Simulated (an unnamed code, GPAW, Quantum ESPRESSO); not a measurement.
# Bands by layer and vacuum level of monolayer T-SnSe2

Wanted: the bands by layer, the work function or ionisation potential, and valence spectra of monolayer T-SnSe2. Spin–orbit coupling is left out of the bands unless a step names it.

Main program and level: unnamed code, Quantum ESPRESSO 7.5 and GPAW 26.7.0; DFT, PBE, plane-wave PAW, default files, scalar-relativistic, in the first sound run; inputs show where later runs differ.

**1. Set-up**

Symmetry: P-3m1, No. 164, trigonal system. The conventional cell has a = 3.811 Å, b = 3.811 Å, c = 6.136 Å, α = 90.00°, β = 90.00°, γ = 120.00°. Nearest to Sn lie 6 Se at 2.68 Å. Nearest to Se lie 3 Sn at 2.68 Å. Farther neighbours and most contacts between anions are not listed.

**2. The crystal that the slab is cut from**

The crystal itself, as given and without relaxation, is the reference for what the surface changes.

input.yaml reads:

```yaml
crystal:
  lattice:
    - [3.811, 0.0, 0.0]
    - [-1.9055, 3.3004228138, 0.0]
    - [0.0, 0.0, 6.136]
  atoms:
    - { symbol: Sn, position: [0.0, 0.0, 0.0] }
    - { symbol: Se, position: [0.6666666667, 0.3333333333, 0.751] }
    - { symbol: Se, position: [0.3333333333, 0.6666666667, 0.249] }
kpoints:
  mp_grid: { grid: [12, 12, 6] }
scf:
  occupations: { method: fermi_dirac, width: 0.02 }
  n_extra_bands: 12
hamiltonian:
  xc: pbe
  pseudopotentials: { kind: paw }
output:
  forces: true
  stress: true
  efg: { contact_densities: true }
  dos:
    projected: true
    de: 0.05
    e_range: [-30, 12]
    nscf_kmesh: { grid: [12, 12, 8] }
```

The run is started by

```console
$ dft run input.yaml --threads 8 --pin off --max-ram 14336MiB --backend cpu --events-out ev --progress --plain --runs-dir out
```

Numbers of over 12 decimals in the logs are rounded to 6 here.

Output:

```text
scf.n_extra_bands = 12 over 23 filled bands (N_el = 46.0): the run solves 35 bands
Sn: output.efg is read without spin–orbit coupling, which moves field gradients at and beside such atoms by some per cent and up to a factor of two; PAW files take it under magnetization.noncollinear and magnetization.spin_orbit
Engine: dft, x86_64-unknown-linux-gnu
Pseudopotentials: kind: paw
Pseudopotential: Sn, paw, valence charge 14, recommended cutoff 420 eV (normal), Sn.paw
Pseudopotential: Se, paw, valence charge 16, recommended cutoff 420 eV (normal), Se.paw
Functional definition: PBE
  parameter kappa = 0.804
  parameter beta = 0.066725
  exchange = pbe_x(kappa = kappa, mu = beta*pi^2/3)
  correlation = pbe_c(beta = beta)
Crystal: 3 atoms, lattice volume = 77.178 Å³
Basis set: ecut = 420 eV, 1485 PW (Γ), exchange–correlation on 54×54×90 points (8 copies of the dense FFT grid, shifted against one another)
Bands: 35, of which v1, the nominal top of the filled ones, is band 23 counted from 1 (22 counted from 0)
Symmetry: 12 space group operations
Space group: P-3m1 (ITA 164), of the structure as read, at distance tolerance 4.3e-5 Å
k-points: 100 of 864
Non-local potential: Sn, projectors of the file, l = 0: 2, l = 1: 2, l = 2: 2, l = 3: 2
Non-local potential: Se, projectors of the file, l = 0: 2, l = 1: 2, l = 2: 3, l = 3: 1
PAW form: soft (Blöchl's): semilocal exchange-correlation on the pseudo side does not see the compensation charge
PAW one-centre angular grid: Sn, 590 points (default); XC on 64 Gauss nodes
PAW one-centre angular grid: Se, 590 points (default); XC on 64 Gauss nodes
Initial density: superposition of atomic densities (neutral atoms: chi_scale 0, normalization atom), corrected by the library's trained network
Initial wavefunctions: pseudopotential atomic-orbital guess
Functional: x = pbe(κ = 0.804, μ = 0.219515), c = pbe(β = 0.066725)
SCF iter   1: F=—  HF=-16963.275611 eV  |F-HF|=—  |Δ(HF+E_count)|=         —  Δρ=1.56e-3  dr2=2.77e-3  ethr=1.77e-3  ⟨swp⟩=6.2  Hψ=16029  notcnv=0  defer=166
preconditioner: auto → Resta (q_TF=auto, 2.503 Å⁻¹)  ε∞=2.2  [insulator: Δε(μ)=0.742 eV  Ē_g=19.974 eV  σ=0.020 eV  W_gap=1.00  n_scr=22 (ndim 8)  ℏωp=21.6 eV  f_vac=0.080  D(μ)=0.00/eV (n_scr^D=0)  ε∞_Penn≈2.2]
SCF iter   2: F=—  HF=-16963.274390 eV  |F-HF|=—  |Δ(HF+E_count)|=   1.22e-3  Δρ=7.04e-4  dr2=2.68e-4  ethr=6.01e-6  ⟨swp⟩=2.9  Hψ=7032  notcnv=0  defer=652
SCF iter   3: F=—  HF=-16963.274447 eV  |F-HF|=—  |Δ(HF+E_count)|=   5.70e-5  Δρ=3.76e-4  dr2=5.72e-5  ethr=5.83e-7  ⟨swp⟩=2.1  Hψ=4954  notcnv=0  defer=652
SCF iter   4: F=—  HF=-16963.274499 eV  |F-HF|=—  |Δ(HF+E_count)|=   5.17e-5  Δρ=8.24e-5  dr2=3.62e-6  ethr=1.24e-7  ⟨swp⟩=2.0  Hψ=3648  notcnv=0  defer=652
SCF iter   5: F=—  HF=-16963.274502 eV  |F-HF|=—  |Δ(HF+E_count)|=   3.07e-6  Δρ=1.54e-5  dr2=1.71e-7  ethr=7.86e-9  ⟨swp⟩=2.1  Hψ=3760  notcnv=0  defer=652
SCF iter   6: F=-16963.274502 eV  HF=-16963.274502 eV  |F-HF|=2.44e-8  |Δ(HF+E_count)|=   1.62e-7  Δρ=5.19e-6  dr2=2.02e-8  ethr=2.17e-10  ⟨swp⟩=9.7  Hψ=18424  notcnv=0
SCF 1 converged in 6 iterations: F = -16963.274502 eV  dr2 = 2.02e-8
  greatest PAW one-centre occupation: 1.000 electrons in one spin orbital (limit 2), on the Se atom at site 2 (counted from 0), in its partial waves of l = 2
NSCF: frozen V_eff on 131 k-points
SCF converged after 6 iterations
Free energy (F): -16963.274502 eV
Harris-Foulkes:  -16963.274502 eV  (|F-HF|=2.44e-8)
Internal energy: -16963.274502 eV  (E = F + TS)
E sigma→0 (E₀):  -16963.274502 eV
Fermi energy:    8.510032 eV
--- Per-component energies (eV) ---
  E_band       = -857.791021
  E_kinetic    = 426.720876
  E_local      = -6101.052404  (includes V_loc(G=0)·N_el)
  E_nonlocal   = -1222.488430
  E_hartree    = 3128.107108
  E_xc         = -590.529697
  E_vxc        = -292.286478  (∫ρ·V_xc dr)
  E_paw        = -7963.836111  (= ΣΔE_a)
  E_vpaw       = 75.104448  (= ΣTr[D̂ρ^β])
  E_aug_tail   = -0.001222  (compensation charges beyond the density's cutoff)
  E_ewald      = -4640.194622
  E_smearing   = -0.000000  (= −TS)
  E_closure    = -0.000000  (closes the sum)
  Σ components = -16963.274502   (vs F -16963.274502, Δ=0.00e0)
--- Forces (eV/Å), atoms counted from 1 ---
  atom   1  Sn    -0.00000000    -0.00000000     0.00000000
  atom   2  Se    -0.00000000    -0.00000000    -0.78978013
  atom   3  Se     0.00000000     0.00000000     0.78978013
  max |Σ_I F_I| component: 4.63e-18 eV/Å
--- Stress (GPa, compression-positive) ---
        5.024759      -0.000000      -0.000000
       -0.000000       5.024759       0.000000
       -0.000000       0.000000       6.549410
  P = ⅓ Tr σ = 5.5330 GPa (55.330 kbar)
--- PAW observables at the nuclei: V_zz in 10²¹ V/m², potentials from the cell's mean, atoms counted from 1 ---
  atom   1  Sn V_zz =    +0.294532   η = 0.0000   by run symmetry: allowed
            electrostatic potential = -8170.659624 V   contact ρ = 1236322.757210 e/Å³
  atom   2  Se V_zz =   -10.001370   η = 0.0000   by run symmetry: allowed
            electrostatic potential = -4711.157556 V   contact ρ = 262890.140700 e/Å³
  atom   3  Se V_zz =   -10.001370   η = 0.0000   by run symmetry: allowed
            electrostatic potential = -4711.157556 V   contact ρ = 262890.140700 e/Å³
--- Band table (eV; the first three rows and the last of 100) ---
  k-point 0: bands = [... 19 lower, 7.4142, 7.7198, 7.7198, 8.1048, 9.2090, 11.0653, 12.7586, 12.7586, ... 8 higher]
  k-point 1: bands = [... 19 lower, 7.3850, 7.4369, 7.7642, 7.7642, 9.7333, 11.0705, 12.6881, 12.6881, ... 8 higher]
  k-point 2: bands = [... 19 lower, 7.3413, 7.3413, 7.8391, 7.8391, 10.3231, 11.0629, 12.5532, 12.5532, ... 8 higher]
  k-point 99: bands = [... 19 lower, 3.9012, 4.3942, 7.7404, 7.7404, 10.6639, 12.8659, 12.8659, 14.3688, ... 8 higher]
```

Wall time 2.8 s (8 threads of AMD EPYC 9B14 (Zen 4), shared host); peak memory 0.71 GiB; 17 s of CPU time.

The column dr2 measures how far the density is from self-consistency, as an energy; F and HF (Harris–Foulkes) agree once it is small.

Numbers from this step:

- free energy: -16963.2745 eV
- Fermi energy: 8.510 eV
- symmetry operations: 12
- pressure: 5.533 GPa
- gap on the k-mesh: 0.7245 eV
- zero of energy: valence-band maximum
- share of occupied states in no projected shell: 0.0048 of the occupied states in the window

Simulated valence spectra by photon energy, shown to 13 eV, since a deeper line would dwarf them at some energies; the 100 % can be that line's tail at the edge; this run's widths, added to any smearing of the DOS itself: Gaussian 0.45 eV, Lorentzian 0.2 eV. The intensity by binding energy, zero at the valence-band maximum; values in % of the maximum within 13 eV:

```csv
binding energy (eV),21.2 eV,150 eV,1486.7 eV,5414.7 eV
-1.0,2.00,1.21,1.63,0.787
-0.5,4.75,2.78,3.68,1.75
0.0,31.6,18.0,23.5,10.9
0.5,97.8,55.8,72.9,33.9
1.0,82.5,47.8,62.6,30.0
1.5,55.1,32.3,42.5,21.0
2.0,45.8,27.7,36.7,19.1
2.5,57.1,34.9,46.6,25.0
3.0,53.1,32.7,43.8,23.8
3.5,38.0,24.0,32.3,18.0
4.0,34.1,21.6,29.3,16.5
4.5,30.2,19.3,26.2,15.0
5.0,8.52,6.46,8.47,5.32
5.5,5.27,8.43,9.54,7.98
6.0,9.49,17.4,19.3,16.9
6.5,9.61,18.4,20.6,18.6
7.0,13.6,24.6,27.8,25.3
7.5,9.41,16.4,18.7,17.0
8.0,1.34,2.33,2.81,2.37
8.5,0.568,1.10,1.41,1.09
9.0,0.375,0.909,1.19,0.902
9.5,0.282,0.960,1.24,0.957
10.0,0.225,1.23,1.51,1.23
10.5,0.187,1.95,2.25,1.96
11.0,-,4.63,4.94,4.64
11.5,-,36.7,36.8,36.6
12.0,-,97.2,97.3,97.3
12.5,-,58.1,58.8,58.8
```

Recipe: projected DOS times atomic cross section and asymmetry factor (unpolarised light, 90° from the beam), occupied states only, Fermi edge at 300 K, a Lorentzian width of 0.2 eV growing by 0 eV per eV of binding energy, and a resolution of 0.45 eV. Curves are cut 10 eV under the photon energy, above any shell that the free atom's threshold puts out of reach, or at the lower edge of the window: 10.8 eV at 21.2 eV, 22.9 eV at 150 eV, 22.9 eV at 1486.7 eV and 22.9 eV at 5414.7 eV. Matrix elements of the solid and inelastic losses aren't modelled, nor non-dipole terms, which matter above 3 keV.

How the area divides among the shells (%):

```
shell  21.2 eV  150 eV  1486.7 eV  5414.7 eV
Sn 5s      0.0     4.8        1.8        5.9
Sn 5p      5.3     2.3        1.7        3.6
Sn 4d      0.0    36.0       74.3       49.1
Se 4s      0.0    27.5        9.1       25.3
Se 4p     94.7    29.5       13.1       16.2
```

Cross sections used, in Mb an electron:

```csv
shell,21.2 eV,150 eV,1486.7 eV,5414.7 eV
Sn 5s,0.0091,0.020,6.1e-4,5.4e-5
Sn 5p,0.64,0.0077,3.7e-4,2.2e-5
Sn 4d,-,0.036,0.0037,7.0e-5
Se 4s,-,0.040,0.0011,8.1e-5
Se 4p,2.0,0.021,6.9e-4,2.4e-5
```

**3. Relaxation**

System of this step: SnSe2. The cell holds 3 atoms: 2 Se and 1 Sn. Cell: a = 3.811 Å, b = 3.811 Å, c = 18.056 Å, α = 90.0°, β = 90.0°, γ = 120.0°. It derives from SnSe2. How the cell was made: sheets cut from a layered crystal; 1 sheet. Regions: L1, 1 atom (1 Se); L2, 1 atom (1 Sn); L3, 1 atom (1 Se). Vacuum lies along c.

Levels and vacuum steps follow bond lengths, so the atoms are relaxed first. A dispersion term is on.

input.yaml reads:

```yaml
crystal:
  lattice:
    - [3.811, 0.0, 0.0]
    - [-1.9055, 3.300422814, 0.0]
    - [0.0, 0.0, 18.055728]
  atoms:
    - { symbol: Se, position: [0.333333333, 0.666666667, 0.584619352] }
    - { symbol: Sn, position: [0.0, 0.0, 0.5] }
    - { symbol: Se, position: [0.666666667, 0.333333333, 0.415380648] }
kpoints:
  mp_grid: { grid: [6, 6, 1] }
scf:
  occupations: { method: fermi_dirac, width: 0.02 }
  n_extra_bands: 8
hamiltonian:
  xc: pbe
  pseudopotentials: { kind: paw }
  dispersion: d3bj
output:
  forces: true
  write_potential: true
  volumetric_format: []
relax:
  f_tol: 0.03
  max_steps: 45
  cell: { fix: [c, alpha, beta] }
```

Output:

```text
[...]
Crystal: 3 atoms, lattice volume = 227.103 Å³
Basis set: ecut = 420 eV, 4429 PW (Γ), exchange–correlation on 54×54×250 points (8 copies of the dense FFT grid, shifted against one another)
Bands: 31, of which v1, the nominal top of the filled ones, is band 23 counted from 1 (22 counted from 0)
Symmetry: 12 space group operations
[...]
k-points: 7 of 36
[...]
SCF iter   1: F=—  HF=-16964.063483 eV  |F-HF|=—  |Δ(HF+E_count)|=         —  Δρ=9.13e-4  dr2=3.95e-3  ethr=1.77e-3  ⟨swp⟩=8.4  Hψ=1081  notcnv=0
[...]
SCF iter   7: F=-16964.064632 eV  HF=-16964.064632 eV  |F-HF|=4.09e-9  |Δ(HF+E_count)|=   1.63e-7  Δρ=1.94e-6  dr2=1.11e-8  ethr=2.17e-10  ⟨swp⟩=10.0  Hψ=1422  notcnv=0
SCF 1 converged in 7 iterations: F = -16964.064632 eV  dr2 = 1.11e-8
[...]
relax step   1: F+E_penalty+E_count = -16964.06463212 eV  Δ(F+E_penalty+E_count) = +0.000e0 eV  max|allowed force component| = 7.792e-1 eV/Å  Δτ_max = 0.0000 Å  P = +1.186 GPa  Ω = 227.103 Å³  fix = [c, alpha, beta]  reactions: c +1.674 GPa  (7 SCF iters, dr2 threshold 1.00e-7 eV, accepted)
Crystal: 3 atoms, lattice volume = 227.033 Å³
[...]
iter 1 solved again at ethr=1.37e-4 eV; its pass at ethr=3.10e-3 eV (dr2=6.29e-2 eV) is discarded
[...]
SCF iter   7: F=-16963.988111 eV  HF=-16963.988111 eV  |F-HF|=1.71e-9  |Δ(HF+E_count)|=   7.44e-7  Δρ=3.37e-6  dr2=2.80e-8  ethr=6.52e-10  ⟨swp⟩=10.1  Hψ=1379  notcnv=0
SCF 2 converged in 7 iterations: F = -16963.988111 eV  dr2 = 2.80e-8
relax step   2: F+E_penalty+E_count = -16963.98811055 eV  Δ(F+E_penalty+E_count) = +7.652e-2 eV  max|allowed force component| = 1.069e0 eV/Å  Δτ_max = 0.1978 Å  P = -1.241 GPa  Ω = 227.033 Å³  energy of the carried Pulay correction = +5.684e-6 eV  fix = [c, alpha, beta]  (7 SCF iters, dr2 threshold 3.00e-7 eV, rejected (line search))
Crystal: 3 atoms, lattice volume = 229.420 Å³
Basis set: ecut = 420 eV, 4441 PW (Γ), exchange–correlation on 54×54×250 points (8 copies of the dense FFT grid, shifted against one another)
[...]
SCF iter   9: F=-16964.123468 eV  HF=-16964.123468 eV  |F-HF|=2.18e-11  |Δ(HF+E_count)|=  7.28e-11  Δρ=5.74e-8  dr2=7.51e-12  ethr=1.00e-12  ⟨swp⟩=7.0  Hψ=937  notcnv=0
SCF 3 converged in 9 iterations: F = -16964.123468 eV  dr2 = 7.51e-12
relax step   3: F+E_penalty+E_count = -16964.12346772 eV  Δ(F+E_penalty+E_count) = -5.884e-2 eV  max|allowed force component| = 7.164e-2 eV/Å  Δτ_max = 0.0774 Å  P = -0.113 GPa  Ω = 229.420 Å³  energy of the carried Pulay correction = -1.868e-4 eV  fix = [c, alpha, beta]  reactions: c -0.165 GPa  (9 SCF iters, accepted)
[...]
relax step   4: F+E_penalty+E_count = -16964.12404475 eV  Δ(F+E_penalty+E_count) = -5.770e-4 eV  max|allowed force component| = 4.641e-3 eV/Å  Δτ_max = 0.0065 Å  P = -0.013 GPa  Ω = 229.216 Å³  energy of the carried Pulay correction = -1.704e-4 eV  fix = [c, alpha, beta]  reactions: c -0.015 GPa  (4 SCF iters, dr2 threshold 3.00e-7 eV, accepted)
[...]
SCF iter   9: F=-16964.124169 eV  HF=-16964.124169 eV  |F-HF|=0.00e0  |Δ(HF+E_count)|=  6.62e-10  Δρ=5.01e-9  dr2=1.01e-13  ethr=1.00e-12  ⟨swp⟩=4.7  Hψ=887  notcnv=0
SCF 5 converged in 9 iterations: F = -16964.124169 eV  dr2 = 1.01e-13
relax step   5: F+E_penalty+E_count = -16964.12416925 eV  Δ(F+E_penalty+E_count) = -1.245e-4 eV  max|allowed force component| = 4.810e-3 eV/Å  Δτ_max = 0.0000 Å  P = -0.014 GPa  Ω = 229.216 Å³  fix = [c, alpha, beta]  reactions: c -0.017 GPa  stress off target by 1.29e-2 GPa on what of the cell is left free  SCF on the basis re-selected at this cell (its energy is not comparable with the rows above)  (9 SCF iters)
basis re-selected at this cell: Δ(F+E_penalty+E_count) = -1.245e-4 eV, ΔP = -0.001 GPa vs the last step (what re-selecting the basis moved, of the pressure what is left beyond the Pulay correction that the steps carried, after the strain that the cell walked since its last selection, with what the two solves' SCF thresholds leave and, on support functions, any second-order correction that the steps lacked; it is no m [...]
SCF converged after 9 iterations
an eigenvalue changed by more than its tolerance at an iteration that met the thresholds in force, so the SCF went on 2 times, its first undamped step at iteration 8: the last check found none over its tolerance
Free energy (F): -16964.124169 eV
[...]
Internal energy: -16964.124169 eV  (E = F + TS)
E sigma→0 (E₀):  -16964.124169 eV
Fermi energy:    -0.864036 eV
[...]
--- Forces (eV/Å), atoms counted from 1 ---
  atom   1  Se    -0.00000000     0.00000000    -0.00480970
  atom   2  Sn     0.00000000    -0.00000000     0.00000000
  atom   3  Se    -0.00000000    -0.00000000     0.00480970
  max |Σ_I F_I| component: 9.25e-18 eV/Å
--- Stress (GPa, compression-positive) ---
       -0.012891      -0.000000      -0.000000
        0.000000      -0.012891       0.000000
       -0.000000       0.000000      -0.016712
  P = ⅓ Tr σ = -0.0142 GPa (-0.142 kbar)
--- Band table (eV; the first three rows and the last of 7) ---
  k-point 0: bands = [... 19 lower, -1.7119, -1.7119, -1.3250, -1.3250, 0.3372, 1.8612, 3.3693, 3.3693, ... 4 higher]
  k-point 1: bands = [... 19 lower, -2.5098, -2.3694, -2.2223, -1.2635, 0.9838, 2.6054, 3.6805, 3.9065, ... 4 higher]
  k-point 2: bands = [... 19 lower, -3.5164, -3.1457, -2.0139, -1.4733, 0.0397, 2.9166, 4.1220, 4.4430, ... 4 higher]
  k-point 6: bands = [... 19 lower, -4.8850, -4.5178, -2.1268, -2.1268, 0.5393, 3.9651, 3.9651, 5.3268, ... 4 higher]
--- Relaxed structure (4 steps of the walk, 3 accepted, 1 SCFs on fresh bases) ---
  F+E_penalty+E_count = -16964.12416925 eV   max|allowed force component| = 4.810e-3 eV/Å   (the final SCF, on the basis selected at the relaxed cell)
  cell:  # Å, volume = 229.2157 Å³
    - [3.828682, 0.0, 0]
    - [-1.914341, 3.315736, 0]
    - [0, 0, 18.055728]
  atoms:
    - { symbol: Se, position: [0.333333, 0.666667, 0.588549] }
    - { symbol: Sn, position: [0, 0, 0.5] }
    - { symbol: Se, position: [0.666667, 0.333333, 0.411451] }
```

Elapsed: 2.4 s, on 8 threads; peak memory 0.7 GiB.

Relaxation path:

```csv
step,energy less that of the first step (eV),largest force component (eV/Å),pressure (GPa),volume (Å³)
1,0.0000,0.7792,1.19,227.10
2,0.0765,1.0690,-1.24,227.03
3,-0.0588,0.0716,-0.11,229.42
4,-0.0594,0.0046,-0.01,229.22
5*,-0.0595,0.0048,-0.01,229.22
```

Relaxation steps marked * repeat the geometry before them on a plane-wave basis chosen anew for their cell, so energy and pressure can jump there. Relaxation step 2 was tried and not accepted.

Forces are held to the 12 operations that the run works with; a distortion that breaks them can't arise in this run.

```csv
cell as run,before,after,change
a (Å),3.811,3.829,+0.5 %
b (Å),3.811,3.829,+0.5 %
```

The atoms that moved most (Å, along periodic axes as changes of fractional coordinates times the final cell, across vacuum about the mean position):

```
atom     dx     dy      dz  length
 Se1  0.000  0.000   0.071   0.071
 Se3  0.000  0.000  -0.071   0.071
```

The relaxed structure:

```xyz
3
Lattice="3.8287 0.0000 0.0000 -1.9143 3.3157 0.0000 0.0000 0.0000 18.0557" Properties=species:S:1:pos:R:3
Se    0.0000    2.2105   10.6267
Sn    0.0000    0.0000    9.0279
Se    1.9143    1.1052    7.4291
```

Numbers from this step:

```yaml
free_energy: -16964.1242 eV
fermi_energy: -0.8640 eV
pressure: -0.01416 GPa
gap_on_the_k_mesh: 0.7848 eV
ionisation_potential_upper_face: 5.979 eV
upper_vacuum_level_less_the_lowest_empty_level_kohn_sham_affinity: 5.194 eV
ionisation_potential_lower_face: 5.979 eV
```

The relaxation ends with a largest force component of 0.0048 eV/Å.

[end of part 1 of 9]

[Logs are printed without paths, hosts, clocks, repeated set-up lines and the standing remarks that a program may print on its own settings, such as how far it seeks lower states.]

[Hosts, paths, dates, database ids (printed as entryN), source tags and the programs' standing remarks are cut or masked in the printed files.]

[Maps of the electrostatic potential energy from the unnamed code leave out the sawtooth potential of an applied field or a dipole correction, so their vacuum need not be flat; work functions include it.]
